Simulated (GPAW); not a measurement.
# Energy-loss spectra of TiO2 (model structure) at finite momentum

What would EELS show for TiO2 (model structure) at finite q? The structure is a model built here, which may or may not match a known phase. The cell given below was relaxed beforehand with the unnamed code.

Program: GPAW 26.7.0. Level of theory: DFT, PBE, plane-wave PAW (GPAW data sets), scalar-relativistic, RPA, finite momentum transfer. Results are calculated unless marked as measured.

This is a report of a sequence of runs, with most program output left out.

### 1. Starting point

The cell holds 3 atoms: 1 Ti and 2 O. Its edges and angles: a = 2.989 Å, b = 2.989 Å, c = 18.848 Å, α = 90.0°, β = 90.0°, γ = 120.0°. All S replaced by O in a single layer of TiS2. Vacuum lies along c.

### 2. Ground state

The self-consistent density comes first; it also tells whether there is a gap, which decides the occupations and the need for a Drude term.

This step: DFT, PBE, plane-wave PAW (GPAW data sets), scalar-relativistic, ground state (GPAW 26.7.0).

gs.py

```python
from ase import Atoms
from ase.dft.bandgap import bandgap
from gpaw import GPAW, PW, FermiDirac

atoms = Atoms(['Ti', 'O', 'O'],
              cell=[[2.98919468, 0.00000000, 0.00000000],
                    [-1.49459734, 2.58871853, 0.00000000],
                    [0.00000000, 0.00000000, 18.84750000]],
              scaled_positions=[[1.00000000, 1.00000000, 0.50000000],
                                [0.33333333, 0.66666667, 0.44879672],
                                [0.66666667, 0.33333333, 0.55120328]],
              pbc=[True, True, False])
atoms.calc = GPAW(mode=PW(500), xc='PBE', kpts={'size': (9, 9, 1), 'gamma': True},
                  occupations=FermiDirac(0.05), maxiter=150, txt='gs.txt')
print('energy (eV)', atoms.get_potential_energy())
print('Fermi level (eV)', atoms.calc.get_fermi_level())
print('valence electrons', atoms.calc.get_number_of_electrons())
print('gap (eV)', bandgap(atoms.calc, output=None)[0])
print('direct gap (eV)', bandgap(atoms.calc, direct=True, output=None)[0])
atoms.calc.write('gs.gpw')
```

Run with:

```console
> OMP_NUM_THREADS=1 python gs.py
```

Run time: 18 s. Hardware: 1 thread of Arm Neoverse V1, shared host; peak memory 0.18 GiB.

This step gave:

```
energy                 : -24.91 eV
Fermi energy           : -4.381 eV
gap on the k-mesh      : 2.764 eV
direct gap on the mesh : 2.908 eV
electrons              : 24
```

There is a gap, 2.76 eV on this mesh (points off the mesh can give less).

### 3. Bands for the response

The response needs many more empty bands than the density does.

This step: DFT, PBE, plane-wave PAW (GPAW data sets), scalar-relativistic, bands at fixed density (GPAW 26.7.0).

nscf.py

```python
from ase.dft.bandgap import bandgap
from gpaw import GPAW, FermiDirac

calc = GPAW('gs.gpw').fixed_density(kpts={'size': (24, 24, 1), 'gamma': True}, nbands=37, convergence={'bands': 31},
                                    occupations=FermiDirac(0.001), txt='nscf.txt')
print('gap (eV)', bandgap(calc, output=None)[0])
print('direct gap (eV)', bandgap(calc, direct=True, output=None)[0])
calc.write('full.gpw', mode='all')
```

Run with:

```console
> OMP_NUM_THREADS=1 python nscf.py
```

Wall time 2.1 min (1 thread); peak memory 0.36 GiB.

Numbers from this step:

```
gap on the k-mesh : 2.718 eV
```

### 4. Loss at finite momentum

At finite momentum transfer the loss function −Im 1/ε shows plasmons and single-particle transitions.

This step: DFT, PBE, plane-wave PAW (GPAW data sets), scalar-relativistic, RPA, finite momentum transfer (GPAW 26.7.0).

eels.py

```python
import numpy as np
from gpaw.response.df import DielectricFunction

df = DielectricFunction('full.gpw', frequencies={'type': 'nonlinear', 'domega0': 0.03, 'omega2': 8},
                        ecut=50,
                        eta=0.05,
                        nbands=31,
                        truncation='2D',
                        txt='df.txt')
for i, q_c in enumerate([[0.0000000000, 0.0416666667, 0.0000000000], [0.0000000000, 0.0833333333, 0.0000000000], [0.0000000000, 0.2083333333, 0.0000000000], [0.0000000000, 0.3333333333, 0.0000000000], [0.0000000000, 0.5000000000, 0.0000000000]]):
    df.get_eels_spectrum(xc='RPA', q_c=np.array(q_c), filename=f'eels_{i}.csv')
```

Run with:

```console
> OMP_NUM_THREADS=1 python eels.py
```

The job ended after 3.5 min (1 thread; peak memory 0.58 GiB).

This step gave:

| Property | Result |
| --- | --- |
| centre of weight of the strongest loss peak in the window | 9.049 eV |

The loss function −Im 1/ε(q,E) has structure finer than the step of the table below, so its rows give means over 0.5 eV, whole bins alone (the curve runs from 0 to 11.6 eV). Peaks (eV: height): q = 0.10 Å⁻¹ 7.61: 1.12, 8.39: 2.30, 8.96: 2.37, 9.89: 2.14; q = 0.20 Å⁻¹ 9.42: 1.18, 10.45: 2.28; q = 0.51 Å⁻¹ 10.88: 0.921; q = 0.81 Å⁻¹ 11.10: 0.511; q = 1.21 Å⁻¹ 5.61: 0.0500, 8.89: 0.0997, 11.40: 0.188.

The momentum lies along (0.00, 1.00, 0.00); shown as far as the bands summed reach, 12 eV; for a sheet the height is as the program scales it. Loss function −Im 1/ε(q,E) against energy loss; means over each step:

```
energy loss (eV)  q = 0.10 Å⁻¹  q = 0.20 Å⁻¹  q = 0.51 Å⁻¹  q = 0.81 Å⁻¹  q = 1.21 Å⁻¹
             0.5        6.2e-4        3.0e-4        1.2e-4        7.4e-5        4.8e-5
             1.0       0.00132        6.4e-4        2.4e-4        1.5e-4        1.0e-4
             1.5       0.00222       0.00106        3.9e-4        2.5e-4        1.6e-4
             2.0       0.00364       0.00168        6.0e-4        3.9e-4        2.4e-4
             2.5       0.00733       0.00308       0.00108        7.0e-4        3.9e-4
             3.0        0.0688        0.0252       0.00668       0.00527       0.00182
             3.5         0.175        0.0734        0.0209        0.0114       0.00867
             4.0         0.188        0.0800        0.0309        0.0194       0.00866
             4.5         0.336         0.122        0.0275        0.0149       0.00901
             5.0         0.400         0.176        0.0571        0.0304        0.0267
             5.5         0.358         0.161        0.0599        0.0477        0.0471
             6.0         0.283         0.119        0.0506        0.0431        0.0423
             6.5         0.429         0.165        0.0476        0.0333        0.0225
             7.0         0.490         0.183        0.0637        0.0377        0.0220
             7.5         0.884         0.275        0.0862        0.0522        0.0264
             8.0         0.925         0.289         0.103        0.0533        0.0273
             8.5          1.99         0.535         0.108        0.0628        0.0449
             9.0          2.02         0.837         0.179         0.107        0.0818
             9.5          1.21         0.994         0.236         0.122        0.0620
            10.0          1.73          1.18         0.272         0.146        0.0606
            10.5         0.709          1.99         0.512         0.231         0.101
            11.0         0.260         0.708         0.805         0.416         0.165
```

### 5. Outcome

| Item | Value |
| --- | --- |
| centre of weight of the strongest loss peak in the window (loss at finite momentum, q = 0.10 per Å) | 9.05 eV |

**Reading.** At q = 0.10 Å⁻¹ the loss function has distinct maxima near 7.6 eV, 8.4 eV, 9.0 eV and 9.9 eV. Heights and fine structure depend on the k-mesh and the broadening typed. The window ends at 12 eV, and stronger loss can lie above it. Excitons are missing, and the PBE gap shifts the onset of loss.

[Machine, clock and banner lines and Python warnings are left out of the logs.]

[Logs are printed without paths, hosts, clocks, repeated set-up lines and the standing remarks that a program may print on its own settings, such as how far it seeks lower states.]

[Hosts, paths, dates, database ids (printed as entryN), source tags and the programs' standing remarks are cut or masked in the printed files.]
